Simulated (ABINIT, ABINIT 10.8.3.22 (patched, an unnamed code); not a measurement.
# Na2H6Pt (Fm-3m): G0W0 on several meshes in ABINIT

How does the mesh move the gap of Na2H6Pt (Fm-3m)?

Calculated with ABINIT 10.8.3.22 (patched build); LDA and many-body steps on it, plane waves.

### Step 1. The starting structure

The structure is cubic, space group Fm-3m (No. 225). Conventional cell: a = 7.259 Å, b = 7.259 Å, c = 7.259 Å, α = 90.00°, β = 90.00°, γ = 90.00°. Nearest to Na lie 12 H at 2.57 Å. Nearest to H lie 1 Pt at 1.64 Å and 4 H at 2.32 Å and 4 Na at 2.57 Å. Nearest to Pt lie 6 H at 1.64 Å. Farther neighbours are not listed.

The cell and positions are those that the Materials Project relaxed with its own functionals (PBE, PBE+U or r2SCAN), kept fixed. Spin-orbit coupling is left out unless a step names it.

### Step 2. Empty states on the mesh, 2×2×2 mesh, 192 bands

This step: ABINIT 10.8.3.22 (patched build); DFT, LDA, plane waves, norm-conserving pseudopotentials.

The sums over transitions need many empty states on a uniform mesh; this step solves for them.

run.abi

```
acell 3*1.0 Angstrom
rprim 
  0.000000000000 3.629315950000 3.629315950000
  3.629315950000 0.000000000000 3.629315950000
  3.629315950000 3.629315950000 0.000000000000
ntypat 3
znucl 11 1 78
natom 9
typat 1 1 2 2 2 2 2 2 3
xred 
  0.750000000000 0.750000000000 0.750000000000
  0.250000000000 0.250000000000 0.250000000000
  0.774464350000 0.774464350000 0.225535650000
  0.225535650000 0.774464350000 0.225535650000
  0.774464350000 0.225535650000 0.225535650000
  0.225535650000 0.225535650000 0.774464350000
  0.774464350000 0.225535650000 0.774464350000
  0.225535650000 0.774464350000 0.774464350000
  0.000000000000 0.000000000000 0.000000000000
pp_dirpath "pseudos"
pseudos "Na.upf, H.upf, Pt.upf"
ecut 38
ngkpt 2 2 2
nshiftk 1
shiftk 0 0 0
kptopt 1
chksymbreak 0
iscf -2
irdden 1
istwfk *1
nband 192
nbdbuf 16
tolwfr 1e-09
nstep 60
prtvol 0
indata_prefix "in"
outdata_prefix "out"
tmpdata_prefix "tmp"
```

Command:

```bash
abinit run.abi > log
```

Numbers of over 12 decimals in the logs are rounded to 6 here.

The program printed:

```text
.Version 10.8.3.22 of ABINIT. v10.8.2 released Aug 2026.

 Symmetries : space group Fm -3 m (#225); Bravais cF (face-center cubic)
[... echo of the input left out ...]
== DATASET  1 ==================================================================
-   mpi_nproc: 1, omp_nthreads: -1 (-1 if OMP is not activated)

--- !DatasetInfo
iteration_state: {dtset: 1, }
dimensions: {natom: 9, nkpt: 3, mband: 192, nsppol: 1, nspinor: 1, nspden: 1, mpw: 7239, }
cutoff_energies: {ecut:  38.0, pawecutdg:  -1.0, }
[...]
2.82422    2.82422    2.83286    2.84716    2.84716    2.85753    2.85753    2.85753
   2.86428    2.86428    2.86428    3.04082    3.04408    3.09197    3.09518    3.09763
 prteigrs : prtvol=0 or 1, do not print more k-points.

== END DATASET(S) ==============================================================
================================================================================

 -outvars: echo values of variables after computation  --------
            nband         192
             nkpt           3
          spgroup         225
 [... the other variables as echoed above ...]

 Calculation completed.
```

Elapsed: 2.8 min, on 1 MPI rank of Arm Neoverse V2, shared host; peak memory 0.15 GiB.

This step gave:

```
gap                                                           : 3.341 eV
k of the valence top                                          : 0.5, 0, 0
k of the conduction bottom                                    : 0.5, 0.5, 0
least direct gap                                              : 4.115 eV
k points computed                                             : 3
lowest point of the top converged band, above the valence top : 75.9247 eV
```

On this mesh the gap is 3.341 eV.

The density comes from a self-consistent run that is not shown.

### Step 3. Screening, 2×2×2 mesh, 84 bands, screening to 114.3 eV

The RPA dielectric matrix is built and inverted for each q.

This step: RPA screening on LDA, plane waves, norm-conserving pseudopotentials.

Changes to run.abi since step 2:

```diff
@@ -27,10 +27,11 @@
 chksymbreak 0
-iscf -2
-irdden 1
 istwfk *1
-nband 192
-nbdbuf 16
-tolwfr 1e-09
-nstep 60
-prtvol 0
+occopt 1
+irdwfk 1
+optdriver 3
+nband 84
+ecuteps 4.2
+inclvkb 2
+awtr 1
+symchi 1
 indata_prefix "in"
```

Command:

```bash
abinit run.abi > log
```

The program printed:

```text
.Version 10.8.3.22 of ABINIT. v10.8.2 released Aug 2026.

 Symmetries : space group Fm -3 m (#225); Bravais cF (face-center cubic)
[... echo of the input left out ...]
== DATASET  1 ==================================================================
-   mpi_nproc: 1, omp_nthreads: -1 (-1 if OMP is not activated)

--- !DatasetInfo
iteration_state: {dtset: 1, }
dimensions: {natom: 9, nkpt: 3, mband: 84, nsppol: 1, nspinor: 1, nspden: 1, mpw: 7239, }
cutoff_energies: {ecut:  38.0, pawecutdg:  -1.0, }
electrons: {nelect:   4.20000000E+01, charge:   0.00000000E+00, occopt:   1.00000000E+00, tsmear:   1.00000000E-02, }

 SCREENING: Calculation of the susceptibility and dielectric matrices

 Based on a program developped by R.W. Godby, V. Olevano, G. Onida, and L. Reining.
 Incorporated in ABINIT by V. Olevano, G.-M. Rignanese, and M. Torrent.
.Using double precision arithmetic ; gwpc =  8

[... cell and pseudopotentials left out ...]
--------------------------------------------------------------------------------

 ==== K-mesh for the wavefunctions ====
 Number of points in the irreducible wedge :     3
[... list of points left out ...]
 Together with 48 symmetry operations and time-reversal symmetry
 yields     8 points in the full Brillouin Zone.

 ==== Q-mesh for the screening function ====
 Number of points in the irreducible wedge :     3
[... list of points left out ...]
 Together with 48 symmetry operations and time-reversal symmetry
 yields     8 points in the full Brillouin Zone.

 setmesh: FFT mesh size selected  =    36x   36x   36
          total number of points  =        46656

 vcoul_init : cutoff-mode = AUXILIARY_FUNCTION
 q-points for optical limit:   1
     1)      0.000010    0.000020    0.000030

- screening: taking advantage of time-reversal symmetry
- Maximum band index for partially occupied states nbvw = 21
- Remaining bands to be divided among processors   nbcw = 63
- Number of bands treated by each node ~63

 Number of electrons calculated from density =   42.0000; Expected =   42.0000
 average of density, n =  0.065095
 r_s =    1.5421
 omega_plasma =   24.6110 [eV]

 calculating chi0 at frequencies [eV] :
  1    0.000000E+00    0.000000E+00
  2    0.000000E+00    2.461103E+01

--------------------------------------------------------------------------------
  q-point number  1        q = ( 0.000000, 0.000000, 0.000000) [r.l.u.]
--------------------------------------------------------------------------------
[... chi0 elements left out ...]
 For q-point:  0.000010 0.000020 0.000030
  dielectric constant =   4.1050
  dielectric constant without local fields =   5.0990

  Average fulfillment of the sum rule on Im[epsilon] for q-point    1 :     42.85  [%]
[... wings left out ...]
  q-point number  2        q = ( 0.500000, 0.000000, 0.000000) [r.l.u.]
--------------------------------------------------------------------------------
[... chi0 elements left out ...]
  Average fulfillment of the sum rule on Im[epsilon] for q-point    2 :     49.60  [%]

 [... 1 further q-points ...]
```

It took 31 s on 1 MPI rank; peak memory 0.41 GiB.

This step gave:

* ε∞ with local fields, on this mesh, along the program's q direction: 4.105
* the same without local fields: 5.099
* plasma frequency: 24.61 eV
* plane waves in the screening matrix: 283

Local fields lower ε∞ by 19 %. On a Γ-centred mesh this coarse the value itself is usually too large, while a short band sum pulls it down.

### Step 4. 2×2×2

The self-energy is evaluated for the states that the input lists, and the levels follow from it, in one-shot runs by the linearised quasiparticle equation.

This step: G0W0 on LDA, plane waves, norm-conserving pseudopotentials.

Changes to run.abi since step 3:

```diff
@@ -30,8 +30,19 @@
 irdwfk 1
-optdriver 3
+optdriver 4
 nband 84
+gwcalctyp 0
+ecutsigx 38
+symsigma 1
+nkptgw 3
+kptgw 
+  0.5000000000 0.0000000000 0.0000000000
+  0.5000000000 0.5000000000 0.0000000000
+  0.0000000000 0.0000000000 0.0000000000
+bdgw 
+  20 23
+  20 23
+  19 24
 ecuteps 4.2
-inclvkb 2
-awtr 1
-symchi 1
+irdscr 1
+ppmodel 1
 indata_prefix "in"
```

Command:

```bash
abinit run.abi > log
```

The program printed:

```text
.Version 10.8.3.22 of ABINIT. v10.8.2 released Aug 2026.

 Symmetries : space group Fm -3 m (#225); Bravais cF (face-center cubic)
[... echo of the input left out ...]
== DATASET  1 ==================================================================
-   mpi_nproc: 1, omp_nthreads: -1 (-1 if OMP is not activated)

--- !DatasetInfo
iteration_state: {dtset: 1, }
dimensions: {natom: 9, nkpt: 3, mband: 84, nsppol: 1, nspinor: 1, nspden: 1, mpw: 7239, }
cutoff_energies: {ecut:  38.0, pawecutdg:  -1.0, }
electrons: {nelect:   4.20000000E+01, charge:   0.00000000E+00, occopt:   1.00000000E+00, tsmear:   1.00000000E-02, }

 SIGMA: Calculation of the GW corrections

 Based on a program developped by R.W. Godby, V. Olevano, G. Onida, and L. Reining.
 Incorporated in ABINIT by V. Olevano, G.-M. Rignanese, and M. Torrent.
.Using double precision arithmetic ; gwpc =  8

[... cell and pseudopotentials left out ...]
--------------------------------------------------------------------------------

 ==== K-mesh for the wavefunctions ====
 Number of points in the irreducible wedge :     3
[... list of points left out ...]
 Together with 48 symmetry operations and time-reversal symmetry
 yields     8 points in the full Brillouin Zone.

 ==== Q-mesh for screening function ====
 Number of points in the irreducible wedge :     3
[... list of points left out ...]
 Together with 48 symmetry operations and time-reversal symmetry
 yields     8 points in the full Brillouin Zone.

 vcoul_init : cutoff-mode = AUXILIARY_FUNCTION
 q-points for optical limit:   1
     1)      0.000010    0.000020    0.000030
 setmesh: FFT mesh size selected  =    54x   54x   54
          total number of points  =       157464

 Number of electrons calculated from density =   42.0000; Expected =   42.0000
 average of density, n =  0.065095
 r_s =    1.5421
 omega_plasma =   24.6110 [eV]

 === KS Band Gaps ===
  >>>> For spin  1
   Minimum direct gap =   4.1149 [eV], located at k-point      :   0.5000  0.5000  0.0000
   Fundamental gap    =   3.3410 [eV], Top of valence bands at :   0.5000  0.0000  0.0000
                                       Bottom of conduction at :   0.5000  0.5000  0.0000
 SIGMA fundamental parameters:
 PLASMON POLE MODEL  1
 number of plane-waves for SigmaX                 7239
 number of plane-waves for SigmaC and W            283
 number of plane-waves for wavefunctions          7239
 number of bands                                    84
 number of independent spin polarizations            1
 number of spinorial components                      1
 number of k-points in IBZ                           3
 number of q-points in IBZ                           3
 number of symmetry operations                      48
 number of k-points in BZ                            8
 number of q-points in BZ                            8
 number of frequencies for dSigma/dE                 9
 frequency step for dSigma/dE [eV]                0.25
 number of omega for Sigma on real axis              0
 max omega for Sigma on real axis  [eV]           0.00
 zcut for avoiding poles [eV]                     0.10

 EPSILON^-1 parameters (SCR file):
 dimension of the eps^-1 matrix on file            283
 dimension of the eps^-1 matrix used               283
 number of plane-waves for wavefunctions          7239
 number of bands                                    84
 number of q-points in IBZ                           3
 number of frequencies                               2
 number of real frequencies                          1
 number of imag frequencies                          1

 matrix elements of self-energy operator (all in [eV])

 Perturbative Calculation

--- !SelfEnergy_ee
iteration_state: {dtset: 1, }
kpoint     : [   0.500,    0.000,    0.000, ]
spin       : 1
KS_gap     :    5.659
QP_gap     :    8.051
Delta_QP_KS:    2.392
data: !SigmaeeData |
     Band     E0 <VxcDFT>   SigX SigC(E0)      Z dSigC/dE  Sig(E)    E-E0       E
       20   0.268 -12.043 -14.985   2.049   0.816  -0.225 -12.772  -0.729  -0.461
       21   0.268 -12.043 -14.985   2.049   0.816  -0.225 -12.772  -0.729  -0.461
       22   5.927 -13.071  -8.494  -2.573   0.830  -0.205 -11.408   1.663   7.590
       23   5.927 -13.071  -8.494  -2.573   0.830  -0.205 -11.408   1.663   7.590

--- !SelfEnergy_ee
iteration_state: {dtset: 1, }
kpoint     : [   0.500,    0.500,    0.000, ]
spin       : 1
KS_gap     :    4.115
QP_gap     :    6.401
Delta_QP_KS:    2.286
data: !SigmaeeData |
     Band     E0 <VxcDFT>   SigX SigC(E0)      Z dSigC/dE  Sig(E)    E-E0       E
       20  -0.506 -11.507 -14.575   2.077   0.815  -0.227 -12.314  -0.808  -1.314
       21  -0.506 -11.507 -14.575   2.077   0.815  -0.227 -12.314  -0.808  -1.314
[...]
--- !SelfEnergy_ee
iteration_state: {dtset: 1, }
kpoint     : [   0.000,    0.000,    0.000, ]
spin       : 1
KS_gap     :    5.839
QP_gap     :    8.091
Delta_QP_KS:    2.252
data: !SigmaeeData |
     Band     E0 <VxcDFT>   SigX SigC(E0)      Z dSigC/dE  Sig(E)    E-E0       E
[...]
22   5.910  -9.452  -4.524  -3.161   0.844  -0.184  -7.960   1.492   7.402
       23   7.578 -14.647  -9.643  -2.713   0.820  -0.219 -12.768   1.879   9.458
       24   7.578 -14.647  -9.643  -2.713   0.820  -0.219 -12.768   1.879   9.458

 New Fermi energy :        8.499005E-02 Ha ,    2.312697E+00 eV

 === QP Band Gaps ===
  >>>> For spin  1
   Minimum direct gap =   6.4005 [eV], located at k-point      :   0.5000  0.5000  0.0000
   Fundamental gap    =   5.5480 [eV], Top of valence bands at :   0.5000  0.0000  0.0000
                                       Bottom of conduction at :   0.5000  0.5000  0.0000

== END DATASET(S) ==============================================================
================================================================================

 -outvars: echo values of variables after computation  --------
           etotal      0.0000000000E+00
            nband          84
             nkpt           3
          spgroup         225
 [... the other variables as echoed above ...]

 Calculation completed.
```

Run time: 19 s. Hardware: 1 MPI rank; peak memory 0.35 GiB.

Numbers from this step:

* G0W0 gap on the points computed: 5.548 eV
* starting gap on the mesh: 3.341 eV
* k of the valence top: 0.5, 0, 0
* k of the conduction bottom: 0.5, 0.5, 0
* Z at the valence top: 0.816
* Z at the conduction bottom: 0.837
* least direct G0W0 gap on the computed points: 6.401 eV

The gap on the mesh goes from 3.34 eV to 5.55 eV, a correction of +2.21 eV.

### Step 5. Empty states on the mesh, 4×4×4 mesh, 92 bands

This step: DFT, LDA, plane waves, norm-conserving pseudopotentials.

Changes to run.abi since step 4:

```diff
@@ -22,3 +22,3 @@
 ecut 38
-ngkpt 2 2 2
+ngkpt 4 4 4
 nshiftk 1
@@ -27,22 +27,10 @@
 chksymbreak 0
+iscf -2
+irdden 1
 istwfk *1
-occopt 1
-irdwfk 1
-optdriver 4
-nband 84
-gwcalctyp 0
-ecutsigx 38
-symsigma 1
-nkptgw 3
-kptgw 
-  0.5000000000 0.0000000000 0.0000000000
-  0.5000000000 0.5000000000 0.0000000000
-  0.0000000000 0.0000000000 0.0000000000
-bdgw 
-  20 23
-  20 23
-  19 24
-ecuteps 4.2
-irdscr 1
-ppmodel 1
+nband 92
+nbdbuf 8
+tolwfr 1e-09
+nstep 60
+prtvol 0
 indata_prefix "in"
```

Command:

```bash
abinit run.abi > log
```

The program printed:

```text
.Version 10.8.3.22 of ABINIT. v10.8.2 released Aug 2026.

 Symmetries : space group Fm -3 m (#225); Bravais cF (face-center cubic)
[... echo of the input left out ...]
== DATASET  1 ==================================================================
-   mpi_nproc: 1, omp_nthreads: -1 (-1 if OMP is not activated)

--- !DatasetInfo
iteration_state: {dtset: 1, }
dimensions: {natom: 9, nkpt: 8, mband: 92, nsppol: 1, nspinor: 1, nspden: 1, mpw: 7261, }
cutoff_energies: {ecut:  38.0, pawecutdg:  -1.0, }
[...]
1.20624    1.24818    1.28366    1.39632    1.49036    1.49036    1.49063    1.49063
   1.49063    1.55290    1.57200    1.57200    1.57200    1.65661    1.65661    1.65661
   1.65739    1.65739    1.74009    1.74010
 prteigrs : prtvol=0 or 1, do not print more k-points.

== END DATASET(S) ==============================================================
================================================================================

 -outvars: echo values of variables after computation  --------
            nband          92
             nkpt           8
          spgroup         225
 [... the other variables as echoed above ...]

 Calculation completed.
```

The job ended after 2.1 min (1 MPI rank; peak memory 0.16 GiB).

This step gave:

```
gap                                                           : 3.337 eV
k of the valence top                                          : -0.25, 0.25, 0
k of the conduction bottom                                    : 0.5, 0.5, 0
least direct gap                                              : 4.115 eV
k points computed                                             : 8
lowest point of the top converged band, above the valence top : 40.58 eV
```

On this mesh the gap is 3.337 eV.

### Step 6. Screening, 4×4×4 mesh, 84 bands, screening to 114.3 eV

This step: RPA screening on LDA, plane waves, norm-conserving pseudopotentials.

Changes to run.abi since step 5:

```diff
@@ -27,10 +27,11 @@
 chksymbreak 0
-iscf -2
-irdden 1
 istwfk *1
-nband 92
-nbdbuf 8
-tolwfr 1e-09
-nstep 60
-prtvol 0
+occopt 1
+irdwfk 1
+optdriver 3
+nband 84
+ecuteps 4.2
+inclvkb 2
+awtr 1
+symchi 1
 indata_prefix "in"
```

Command:

```bash
abinit run.abi > log
```

The program printed:

```text
.Version 10.8.3.22 of ABINIT. v10.8.2 released Aug 2026.

 Symmetries : space group Fm -3 m (#225); Bravais cF (face-center cubic)
[... echo of the input left out ...]
== DATASET  1 ==================================================================
-   mpi_nproc: 1, omp_nthreads: -1 (-1 if OMP is not activated)

--- !DatasetInfo
iteration_state: {dtset: 1, }
dimensions: {natom: 9, nkpt: 8, mband: 84, nsppol: 1, nspinor: 1, nspden: 1, mpw: 7261, }
cutoff_energies: {ecut:  38.0, pawecutdg:  -1.0, }
electrons: {nelect:   4.20000000E+01, charge:   0.00000000E+00, occopt:   1.00000000E+00, tsmear:   1.00000000E-02, }

 SCREENING: Calculation of the susceptibility and dielectric matrices

 Based on a program developped by R.W. Godby, V. Olevano, G. Onida, and L. Reining.
 Incorporated in ABINIT by V. Olevano, G.-M. Rignanese, and M. Torrent.
.Using double precision arithmetic ; gwpc =  8

[... cell and pseudopotentials left out ...]
--------------------------------------------------------------------------------

 ==== K-mesh for the wavefunctions ====
 Number of points in the irreducible wedge :     8
[... list of points left out ...]
 Together with 48 symmetry operations and time-reversal symmetry
 yields    64 points in the full Brillouin Zone.

 ==== Q-mesh for the screening function ====
 Number of points in the irreducible wedge :     8
[... list of points left out ...]
 Together with 48 symmetry operations and time-reversal symmetry
 yields    64 points in the full Brillouin Zone.

 setmesh: FFT mesh size selected  =    36x   36x   36
          total number of points  =        46656

 vcoul_init : cutoff-mode = AUXILIARY_FUNCTION
 q-points for optical limit:   1
     1)      0.000010    0.000020    0.000030

- screening: taking advantage of time-reversal symmetry
- Maximum band index for partially occupied states nbvw = 21
- Remaining bands to be divided among processors   nbcw = 63
- Number of bands treated by each node ~63

 Number of electrons calculated from density =   42.0000; Expected =   42.0000
 average of density, n =  0.065095
 r_s =    1.5421
 omega_plasma =   24.6110 [eV]

 calculating chi0 at frequencies [eV] :
  1    0.000000E+00    0.000000E+00
  2    0.000000E+00    2.461103E+01

--------------------------------------------------------------------------------
  q-point number  1        q = ( 0.000000, 0.000000, 0.000000) [r.l.u.]
--------------------------------------------------------------------------------
[... chi0 elements left out ...]
 For q-point:  0.000010 0.000020 0.000030
  dielectric constant =   3.3011
  dielectric constant without local fields =   4.1511

  Average fulfillment of the sum rule on Im[epsilon] for q-point    1 :     43.03  [%]
[... wings left out ...]
  q-point number  2        q = ( 0.250000, 0.000000, 0.000000) [r.l.u.]
--------------------------------------------------------------------------------
[... chi0 elements left out ...]
  Average fulfillment of the sum rule on Im[epsilon] for q-point    2 :     55.09  [%]

 [... 6 further q-points ...]
```

Wall time 3.4 min (1 MPI rank); peak memory 0.76 GiB.

Numbers from this step:

- ε∞ with local fields, on this mesh, along the program's q direction: 3.301
- the same without local fields: 4.151
- plasma frequency: 24.61 eV
- plane waves in the screening matrix: 283

(Continued in part 2 of 2.)

[Paths, hosts, dates, memory and timing lines, banners, echoed tables and standing remarks are left out of the program output.]

[Logs are printed without paths, hosts, clocks, repeated set-up lines and the standing remarks that a program may print on its own settings, such as how far it seeks lower states.]

[Runs of the session that timed out or met a known fault of the program may be left out.]

[Hosts, paths, dates, database ids (printed as entryN), source tags and the programs' standing remarks are cut or masked in the printed files.]

[G0W0 gaps are taken among the corrected bands and points alone; a level outside them can change the order at an edge.]

[Where the unnamed code stands beside ABINIT at settings called matched, ABINIT's density can come from a denser mesh and the files from another edition; pairs whose starting gaps differed by over 0.03 eV were left out, so agreement reads better than it is.]
